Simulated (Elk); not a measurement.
## BP: convergence and level of theory in optics

Aim: to see which settings the spectrum of BP depends on, and what each costs.

Method: DFT, PBE, all-electron APW+lo, Dirac cores, scalar-relativistic bands, independent-particle optical response without local fields, in Elk 11.2.3 (patched build).

## Step 1: Set-up

It takes space group F-43m (No. 216, cubic). The conventional cell has a = 4.538 Å, b = 4.538 Å, c = 4.538 Å, α = 90.00°, β = 90.00°, γ = 90.00°. P has 4 B at 1.97 Å nearest. B has 4 P at 1.97 Å nearest. Farther neighbours are not listed.

Coordinates:

```cif
data_structure
_symmetry_space_group_name_H-M 'F-43m'
_symmetry_Int_Tables_number 216
_cell_length_a 4.5380
_cell_length_b 4.5380
_cell_length_c 4.5380
_cell_angle_alpha 90.000
_cell_angle_beta 90.000
_cell_angle_gamma 90.000
_cell_volume 93.45
loop_
_atom_site_label
_atom_site_type_symbol
_atom_site_symmetry_multiplicity
_atom_site_Wyckoff_symbol
_atom_site_fract_x
_atom_site_fract_y
_atom_site_fract_z
_atom_site_occupancy
P1 P 4 c 0.25000 0.25000 0.25000 1
B1 B 4 a 0.00000 0.00000 0.00000 1
```

## Step 2: Ground state

The self-consistent density comes first; it also tells whether there is a gap, which decides the occupations and the need for a Drude term.

This step: DFT, PBE, all-electron APW+lo, Dirac cores, scalar-relativistic bands, ground state (Elk 11.2.3 (patched build)).

The input, elk.in:

```
tasks
  0
  120

xctype
  20

nempty
  12

lorbcnd
  .true.

rgkmax
  7.0

swidth
  0.0018375

maxscl
  100

epsengy
  1e-05

sppath
  './'

avec
  0.000000000000 4.287788576776 4.287788576776
  4.287788576776 0.000000000000 4.287788576776
  4.287788576776 4.287788576776 0.000000000000

atoms
  2
  'P.in'
  1
  0.750000000000 0.750000000000 0.750000000000   0.000 0.000 0.000
  'B.in'
  1
  0.000000000000 0.000000000000 0.000000000000   0.000 0.000 0.000

ngridk
  13 13 13
```

The run is started by

```
OMP_NUM_THREADS=4 elk
```

Numbers of over 12 decimals in the logs are rounded to 6 here.

Output:

```text
┌─────────────────────────┐
│ Elk code version 11.2.3 │
└─────────────────────────┘

All units are atomic (Hartree, Bohr, etc.)

┌─────────────────────────────────────────────────┐
│ Ground-state run starting from atomic densities │
└─────────────────────────────────────────────────┘

Lattice vectors :
   0.000000000       4.287788577       4.287788577
   4.287788577       0.000000000       4.287788577
   4.287788577       4.287788577       0.000000000

Reciprocal lattice vectors :
 -0.7326836660      0.7326836660      0.7326836660
[...]
species : 1 (P)
   atom 1                    :    12.97394537     (  0.9382265785E-03)
  species : 2 (B)
   atom 1                    :    3.703867203     (  0.1978622922E-03)
 total in muffin-tins        :    16.67781258
 total calculated charge     :    19.99911728
 total charge                :    20.00000000
 error                       :   0.8827214649E-03

┌──────────────────────────────┐
│ Self-consistent loop stopped │
└──────────────────────────────┘

Warning : core states of species 1 leak from the muffin-tin :   0.9382265785E-03

Warning : core states of species 2 leak from the muffin-tin :   0.1978622922E-03

Wrote STATE.OUT
[key lines of the parts left out:]
total energy                :     -366.97952746501
```

It took 17 s on 4 threads of Arm Neoverse V2, shared host; peak memory 0.1 GiB.

Numbers from this step:

```
total energy           : -367.0 Ha
Fermi energy           : 8.819 eV
DOS at the Fermi level : 6.72e-7 states/eV/cell
gap on the k-mesh      : 1.272 eV
direct gap on the mesh : 3.415 eV
```

There is a gap, 1.27 eV on this mesh (points off the mesh can give less), so no carriers' term is needed.

## Step 3: Independent particles

With the density converged, the vertical transitions are summed over the zone.

This step: DFT, PBE, all-electron APW+lo, Dirac cores, scalar-relativistic bands, independent-particle optical response without local fields (Elk 11.2.3 (patched build)).

Edit elk.in of step 2 so:

```diff
@@ -1,4 +1,6 @@
 tasks
-  0
-  120
+  121
+
+optcomp
+  1 1
 
@@ -17,9 +19,7 @@
 swidth
-  0.0018375
+  0.0055124
 
-maxscl
-  100
-
-epsengy
-  1e-05
+wplot
+  400 100 0
+  0.0 0.51449
```

The run is started by

```
OMP_NUM_THREADS=4 elk
```

Output:

```text
┌─────────────────────────────────┐
│ Elk code version 11.2.3 started │
└─────────────────────────────────┘

Info(readinput): the functional depends on the density's gradient
 muffin-tin radial points multiplied by    2.00000
 (not where nrmtscf is given)

┌────────────────────┐
│ Current task : 121 │
└────────────────────┘
Info(checkmt): changed muffin-tin radius of species 1 (P) from   2.2000 to   2.0148
Info(checkmt): changed muffin-tin radius of species 2 (B) from   1.8000 to   1.6485

Info(findsymcrys): atomic basis shift (lattice) :
  0.2500000000      0.2500000000      0.2500000000
See GEOMETRY.OUT for new atomic positions

Info(dielectric):
 dielectric tensor written to EPSILON_ij.OUT
 optical conductivity written to SIGMA_ij.OUT
 for components
  i = 1, j = 1

┌──────────────────┐
│ Elk code stopped │
└──────────────────┘
```

It took 1.4 s on 4 threads; peak memory 0.04 GiB; 5.4 s of CPU time.

Read-outs, printed or worked out from the files:

```
electronic dielectric constant ε∞, mean over x, y and z (by symmetry where fewer were run) : 9.265
main peak of Im epsilon, first axis                                                        : 5.786 eV
```

The Im ε, E ∥ x has structure finer than the step of the table below, so its rows give means over 0.5 eV, whole bins alone (the curve runs from 0 to 14.0 eV). Peaks (eV: height): 5.77: 32.0, 6.65: 25.4.

Values under the direct gap are tails of Lorentzian lines. Table of Im ε, E ∥ x by photon energy; means over each step:

```
photon energy (eV)  Im ε, E ∥ x
               0.5       0.0369
               1.0       0.0780
               1.5        0.129
               2.0        0.202
               2.5        0.326
               3.0        0.637
               3.5         2.18
               4.0         5.09
               4.5         7.62
               5.0         11.2
               5.5         23.3
               6.0         24.4
               6.5         22.2
               7.0         15.0
               7.5         8.60
               8.0         5.63
               8.5         5.41
               9.0         6.17
               9.5         4.57
              10.0         3.08
              10.5         1.92
              11.0         2.00
              11.5         2.10
              12.0         2.02
              12.5         1.60
              13.0         1.12
              13.5         1.18
```

## Step 4: Scissors of 0.25 eV

The gap is opened by hand; the transitions move up and the static response falls.

Edit elk.in of step 3 so:

```diff
@@ -25,2 +25,5 @@
 
+scissor
+  0.009187
+
 sppath
```

The run is started by

```
OMP_NUM_THREADS=4 elk
```

Output:

```text
┌─────────────────────────────────┐
│ Elk code version 11.2.3 started │
└─────────────────────────────────┘

Info(readinput): the functional depends on the density's gradient
 muffin-tin radial points multiplied by    2.00000
 (not where nrmtscf is given)

┌────────────────────┐
│ Current task : 121 │
└────────────────────┘
Info(checkmt): changed muffin-tin radius of species 1 (P) from   2.2000 to   2.0148
Info(checkmt): changed muffin-tin radius of species 2 (B) from   1.8000 to   1.6485

Info(findsymcrys): atomic basis shift (lattice) :
  0.2500000000      0.2500000000      0.2500000000
See GEOMETRY.OUT for new atomic positions

Info(dielectric):
 dielectric tensor written to EPSILON_ij.OUT
 optical conductivity written to SIGMA_ij.OUT
 for components
  i = 1, j = 1

┌──────────────────┐
│ Elk code stopped │
└──────────────────┘
```

The job ended after 1.4 s (4 threads; peak memory 0.04 GiB).

This step gave:

- electronic dielectric constant ε∞, mean over x, y and z (by symmetry where fewer were run): 8.938
- main peak of Im epsilon, first axis: 6.036 eV

The Im ε has structure finer than the step of the table below, so its rows give means over 0.25 eV, whole bins alone (the curve runs from 0 to 14.0 eV). Peaks (eV: height): base run 5.775: 32.0, 6.650: 25.4; scissors of 0.25 eV 6.020: 31.9, 6.895: 25.4.

The runs together. Table of Im ε by photon energy; means over each step:

| photon energy (eV) | base run | scissors of 0.25 eV |
| --- | --- | --- |
| 0.25 | 0.0181 | 0.0158 |
| 0.50 | 0.0367 | 0.0320 |
| 0.75 | 0.0564 | 0.0490 |
| 1.00 | 0.0777 | 0.0673 |
| 1.25 | 0.102 | 0.0875 |
| 1.50 | 0.129 | 0.110 |
| 1.75 | 0.161 | 0.137 |
| 2.00 | 0.201 | 0.168 |
| 2.25 | 0.252 | 0.208 |
| 2.50 | 0.321 | 0.258 |
| 2.75 | 0.425 | 0.327 |
| 3.00 | 0.607 | 0.430 |
| 3.25 | 1.07 | 0.611 |
| 3.50 | 2.01 | 1.08 |
| 3.75 | 4.18 | 2.01 |
| 4.00 | 5.11 | 4.19 |
| 4.25 | 5.38 | 5.11 |
| 4.50 | 7.54 | 5.38 |
| 4.75 | 9.94 | 7.54 |
| 5.00 | 10.6 | 9.94 |
| 5.25 | 15.1 | 10.6 |
| 5.50 | 23.1 | 15.1 |
| 5.75 | 30.8 | 23.1 |
| 6.00 | 24.0 | 30.8 |
| 6.25 | 18.4 | 24.0 |
| 6.50 | 23.0 | 18.5 |
| 6.75 | 21.6 | 23.0 |
| 7.00 | 14.5 | 21.6 |
| 7.25 | 11.7 | 14.5 |
| 7.50 | 8.50 | 11.7 |
| 7.75 | 6.01 | 8.50 |
| 8.00 | 5.69 | 6.01 |
| 8.25 | 5.08 | 5.70 |
| 8.50 | 5.35 | 5.08 |
| 8.75 | 6.29 | 5.35 |
| 9.00 | 6.45 | 6.29 |
| 9.25 | 5.13 | 6.45 |
| 9.50 | 4.61 | 5.13 |
| 9.75 | 3.88 | 4.61 |
| 10.00 | 3.09 | 3.88 |
| 10.25 | 2.36 | 3.09 |
| 10.50 | 1.90 | 2.36 |
| 10.75 | 1.69 | 1.90 |
| 11.00 | 2.02 | 1.69 |
| 11.25 | 2.19 | 2.02 |
| 11.50 | 2.09 | 2.20 |
| 11.75 | 2.03 | 2.09 |
| 12.00 | 2.02 | 2.03 |
| 12.25 | 1.99 | 2.02 |
| 12.50 | 1.59 | 1.99 |
| 12.75 | 1.18 | 1.59 |
| 13.00 | 1.11 | 1.18 |
| 13.25 | 1.12 | 1.11 |
| 13.50 | 1.23 | 1.12 |
| 13.75 | 1.10 | 1.23 |

ε∞ goes from 9.27 to 8.94 and the main peak goes from 5.79 to 6.04 eV, at about the same cost with the bands' step included (this step alone took 1.4 s, against 1.4 s).

## Step 5: Scissors of 0.5 eV

A scissors shift moves all empty bands up rigidly, as a cheap stand-in for the quasiparticle correction.

Edit elk.in of step 4 so:

```diff
@@ -26,3 +26,3 @@
 scissor
-  0.009187
+  0.018375
```

The run is started by

```
OMP_NUM_THREADS=4 elk
```

Output:

```text
┌─────────────────────────────────┐
│ Elk code version 11.2.3 started │
└─────────────────────────────────┘

Info(readinput): the functional depends on the density's gradient
 muffin-tin radial points multiplied by    2.00000
 (not where nrmtscf is given)

┌────────────────────┐
│ Current task : 121 │
└────────────────────┘
Info(checkmt): changed muffin-tin radius of species 1 (P) from   2.2000 to   2.0148
Info(checkmt): changed muffin-tin radius of species 2 (B) from   1.8000 to   1.6485

Info(findsymcrys): atomic basis shift (lattice) :
  0.2500000000      0.2500000000      0.2500000000
See GEOMETRY.OUT for new atomic positions

Info(dielectric):
 dielectric tensor written to EPSILON_ij.OUT
 optical conductivity written to SIGMA_ij.OUT
 for components
  i = 1, j = 1

┌──────────────────┐
│ Elk code stopped │
└──────────────────┘
```

The job ended after 1.4 s (4 threads; peak memory 0.04 GiB).

Read-outs, printed or worked out from the files:

- electronic dielectric constant ε∞, mean over x, y and z (by symmetry where fewer were run): 8.638
- main peak of Im epsilon, first axis: 6.286 eV

The Im ε has structure finer than the step of the table below, so its rows give means over 0.5 eV, whole bins alone (the curve runs from 0 to 14.0 eV). Peaks (eV: height): base run 5.77: 32.0, 6.65: 25.4; scissors of 0.5 eV 6.30: 32.0, 7.14: 25.4.

The runs together. Table of Im ε by photon energy; means over each step:

| photon energy (eV) | base run | scissors of 0.5 eV |
| --- | --- | --- |
| 0.5 | 0.0369 | 0.0282 |
| 1.0 | 0.0780 | 0.0590 |
| 1.5 | 0.129 | 0.0957 |
| 2.0 | 0.202 | 0.144 |
| 2.5 | 0.326 | 0.214 |
| 3.0 | 0.637 | 0.335 |
| 3.5 | 2.18 | 0.646 |
| 4.0 | 5.09 | 2.19 |
| 4.5 | 7.62 | 5.09 |
| 5.0 | 11.2 | 7.63 |
| 5.5 | 23.3 | 11.2 |
| 6.0 | 24.4 | 23.3 |
| 6.5 | 22.2 | 24.4 |
| 7.0 | 15.0 | 22.2 |
| 7.5 | 8.60 | 15.0 |
| 8.0 | 5.63 | 8.60 |
| 8.5 | 5.41 | 5.64 |
| 9.0 | 6.17 | 5.41 |
| 9.5 | 4.57 | 6.17 |
| 10.0 | 3.08 | 4.57 |
| 10.5 | 1.92 | 3.08 |
| 11.0 | 2.00 | 1.92 |
| 11.5 | 2.10 | 2.00 |
| 12.0 | 2.02 | 2.10 |
| 12.5 | 1.60 | 2.02 |
| 13.0 | 1.12 | 1.60 |
| 13.5 | 1.18 | 1.12 |

ε∞ goes from 9.27 to 8.64 and the main peak goes from 5.79 to 6.29 eV, at about the same cost with the bands' step included (this step alone took 1.4 s, against 1.4 s).

## Step 6: Scissors of 0.75 eV

Edit elk.in of step 5 so:

```diff
@@ -26,3 +26,3 @@
 scissor
-  0.018375
+  0.027562
```

The run is started by

```
OMP_NUM_THREADS=4 elk
```

Output:

```text
┌─────────────────────────────────┐
│ Elk code version 11.2.3 started │
└─────────────────────────────────┘

Info(readinput): the functional depends on the density's gradient
 muffin-tin radial points multiplied by    2.00000
 (not where nrmtscf is given)

┌────────────────────┐
│ Current task : 121 │
└────────────────────┘
Info(checkmt): changed muffin-tin radius of species 1 (P) from   2.2000 to   2.0148
Info(checkmt): changed muffin-tin radius of species 2 (B) from   1.8000 to   1.6485

Info(findsymcrys): atomic basis shift (lattice) :
  0.2500000000      0.2500000000      0.2500000000
See GEOMETRY.OUT for new atomic positions

Info(dielectric):
 dielectric tensor written to EPSILON_ij.OUT
 optical conductivity written to SIGMA_ij.OUT
 for components
  i = 1, j = 1

┌──────────────────┐
│ Elk code stopped │
└──────────────────┘
```

It took 1.4 s on 4 threads; peak memory 0.04 GiB; 5.3 s of CPU time.

Read-outs, printed or worked out from the files:

| Item | Value |
| --- | --- |
| electronic dielectric constant ε∞, mean over x, y and z (by symmetry where fewer were run) | 8.361 |
| main peak of Im epsilon, first axis | 6.536 eV |

The Im ε has structure finer than the step of the table below, so its rows give means over 0.25 eV, whole bins alone (the curve runs from 0 to 14.0 eV). Peaks (eV: height): base run 5.775: 32.0, 6.650: 25.4; scissors of 0.75 eV 6.545: 32.0, 7.385: 25.4.

The runs together. The Im ε by photon energy; means over each step:

```csv
photon energy (eV),base run,scissors of 0.75 eV
0.25,0.0181,0.0123
0.50,0.0367,0.0248
0.75,0.0564,0.0379
1.00,0.0777,0.0517
1.25,0.102,0.0667
1.50,0.129,0.0833
1.75,0.161,0.102
2.00,0.201,0.123
2.25,0.252,0.149
2.50,0.321,0.179
2.75,0.425,0.218
3.00,0.607,0.267
3.25,1.07,0.335
3.50,2.01,0.437
3.75,4.18,0.618
4.00,5.11,1.08
4.25,5.38,2.01
4.50,7.54,4.20
4.75,9.94,5.12
5.00,10.6,5.39
5.25,15.1,7.55
5.50,23.1,9.94
5.75,30.8,10.6
6.00,24.0,15.1
6.25,18.4,23.1
6.50,23.0,30.8
6.75,21.6,24.0
7.00,14.5,18.5
7.25,11.7,23.0
7.50,8.50,21.6
7.75,6.01,14.5
8.00,5.69,11.7
8.25,5.08,8.50
8.50,5.35,6.02
8.75,6.29,5.70
9.00,6.45,5.09
9.25,5.13,5.35
9.50,4.61,6.29
9.75,3.88,6.45
10.00,3.09,5.13
10.25,2.36,4.61
10.50,1.90,3.89
10.75,1.69,3.09
11.00,2.02,2.36
11.25,2.19,1.90
11.50,2.09,1.69
11.75,2.03,2.02
12.00,2.02,2.20
12.25,1.99,2.10
12.50,1.59,2.03
12.75,1.18,2.02
13.00,1.11,1.99
13.25,1.12,1.59
13.50,1.23,1.19
13.75,1.10,1.11
```

ε∞ goes from 9.27 to 8.36 and the main peak goes from 5.79 to 6.54 eV, at about the same cost with the bands' step included (this step alone took 1.4 s, against 1.4 s).

## Step 7: Scissors of 1 eV

Edit elk.in of step 6 so:

```diff
@@ -26,3 +26,3 @@
 scissor
-  0.027562
+  0.036749
```

The run is started by

```
OMP_NUM_THREADS=4 elk
```

Output:

```text
┌─────────────────────────────────┐
│ Elk code version 11.2.3 started │
└─────────────────────────────────┘

Info(readinput): the functional depends on the density's gradient
 muffin-tin radial points multiplied by    2.00000
 (not where nrmtscf is given)

┌────────────────────┐
│ Current task : 121 │
└────────────────────┘
Info(checkmt): changed muffin-tin radius of species 1 (P) from   2.2000 to   2.0148
Info(checkmt): changed muffin-tin radius of species 2 (B) from   1.8000 to   1.6485

Info(findsymcrys): atomic basis shift (lattice) :
  0.2500000000      0.2500000000      0.2500000000
See GEOMETRY.OUT for new atomic positions

Info(dielectric):
 dielectric tensor written to EPSILON_ij.OUT
 optical conductivity written to SIGMA_ij.OUT
 for components
  i = 1, j = 1

┌──────────────────┐
│ Elk code stopped │
└──────────────────┘
```

The job ended after 1.4 s (4 threads; peak memory 0.04 GiB; 5.3 s of CPU time).

Read-outs, printed or worked out from the files:

| Item | Value |
| --- | --- |
| electronic dielectric constant ε∞, mean over x, y and z (by symmetry where fewer were run) | 8.104 |
| main peak of Im epsilon, first axis | 6.786 eV |

The Im ε has structure finer than the step of the table below, so its rows give means over 0.5 eV, whole bins alone (the curve runs from 0 to 14.0 eV). Peaks (eV: height): base run 5.77: 32.0, 6.65: 25.4; scissors of 1 eV 6.79: 32.0, 7.63: 25.4.

The runs together. Im ε against photon energy; means over each step:

```
photon energy (eV)  base run  scissors of 1 eV
               0.5    0.0369            0.0221
               1.0    0.0780            0.0459
               1.5     0.129            0.0734
               2.0     0.202             0.108
               2.5     0.326             0.154
               3.0     0.637             0.223
               3.5      2.18             0.343
               4.0      5.09             0.652
               4.5      7.62              2.20
               5.0      11.2              5.10
               5.5      23.3              7.63
               6.0      24.4              11.2
               6.5      22.2              23.3
               7.0      15.0              24.4
               7.5      8.60              22.2
               8.0      5.63              15.1
               8.5      5.41              8.61
               9.0      6.17              5.64
               9.5      4.57              5.42
              10.0      3.08              6.17
              10.5      1.92              4.57
              11.0      2.00              3.08
              11.5      2.10              1.92
              12.0      2.02              2.00
              12.5      1.60              2.10
              13.0      1.12              2.02
              13.5      1.18              1.60
```

ε∞ goes from 9.27 to 8.10 and the main peak goes from 5.79 to 6.79 eV, at about the same cost with the bands' step included (this step alone took 1.4 s, against 1.4 s).

## Step 8: Scissors of 1.5 eV

Edit elk.in of step 7 so:

```diff
@@ -26,3 +26,3 @@
 scissor
-  0.036749
+  0.055124
```

The run is started by

```
OMP_NUM_THREADS=4 elk
```

Output:

```text
┌─────────────────────────────────┐
│ Elk code version 11.2.3 started │
└─────────────────────────────────┘

Info(readinput): the functional depends on the density's gradient
 muffin-tin radial points multiplied by    2.00000
 (not where nrmtscf is given)

┌────────────────────┐
│ Current task : 121 │
└────────────────────┘
Info(checkmt): changed muffin-tin radius of species 1 (P) from   2.2000 to   2.0148
Info(checkmt): changed muffin-tin radius of species 2 (B) from   1.8000 to   1.6485

Info(findsymcrys): atomic basis shift (lattice) :
  0.2500000000      0.2500000000      0.2500000000
See GEOMETRY.OUT for new atomic positions

Info(dielectric):
 dielectric tensor written to EPSILON_ij.OUT
 optical conductivity written to SIGMA_ij.OUT
 for components
  i = 1, j = 1

┌──────────────────┐
│ Elk code stopped │
└──────────────────┘
```

Wall time 1.4 s (4 threads); peak memory 0.04 GiB; 5.3 s of CPU time.

Numbers from this step:

* electronic dielectric constant ε∞, mean over x, y and z (by symmetry where fewer were run): 7.642
* main peak of Im epsilon, first axis: 7.286 eV

The Im ε has structure finer than the step of the table below, so its rows give means over 0.25 eV, whole bins alone (the curve runs from 0 to 14.0 eV). Peaks (eV: height): base run 5.775: 32.0, 6.650: 25.4; scissors of 1.5 eV 7.280: 32.0, 8.120: 25.4.

The runs together. Im ε against photon energy; means over each step:

```csv
photon energy (eV),base run,scissors of 1.5 eV
0.25,0.0181,0.00877
0.50,0.0367,0.0177
0.75,0.0564,0.0269
1.00,0.0777,0.0365
1.25,0.102,0.0467
1.50,0.129,0.0577
1.75,0.161,0.0698
2.00,0.201,0.0832
2.25,0.252,0.0983
2.50,0.321,0.116
2.75,0.425,0.136
3.00,0.607,0.161
3.25,1.07,0.190
3.50,2.01,0.228
3.75,4.18,0.277
4.00,5.11,0.344
4.25,5.38,0.445
4.50,7.54,0.626
4.75,9.94,1.09
5.00,10.6,2.03
5.25,15.1,4.20
5.50,23.1,5.12
5.75,30.8,5.39
6.00,24.0,7.55
6.25,18.4,9.96
6.50,23.0,10.6
6.75,21.6,15.1
7.00,14.5,23.1
7.25,11.7,30.8
7.50,8.50,24.0
7.75,6.01,18.5
8.00,5.69,23.0
8.25,5.08,21.6
8.50,5.35,14.5
8.75,6.29,11.7
9.00,6.45,8.50
9.25,5.13,6.02
9.50,4.61,5.70
9.75,3.88,5.09
10.00,3.09,5.35
10.25,2.36,6.29
10.50,1.90,6.45
10.75,1.69,5.14
11.00,2.02,4.61
11.25,2.19,3.89
11.50,2.09,3.09
11.75,2.03,2.36
12.00,2.02,1.90
12.25,1.99,1.69
12.50,1.59,2.02
12.75,1.18,2.20
13.00,1.11,2.10
13.25,1.12,2.03
13.50,1.23,2.02
13.75,1.10,1.99
```

ε∞ goes from 9.27 to 7.64 and the main peak goes from 5.79 to 7.29 eV, at about the same cost with the bands' step included (this step alone took 1.4 s, against 1.4 s).

(Part 1 of 2 ends here.)

[Machine, clock and banner lines and Python warnings are left out of the logs.]

[Logs are printed without paths, hosts, clocks, repeated set-up lines and the standing remarks that a program may print on its own settings, such as how far it seeks lower states.]

[Hosts, paths, dates, database ids (printed as entryN), source tags and the programs' standing remarks are cut or masked in the printed files.]
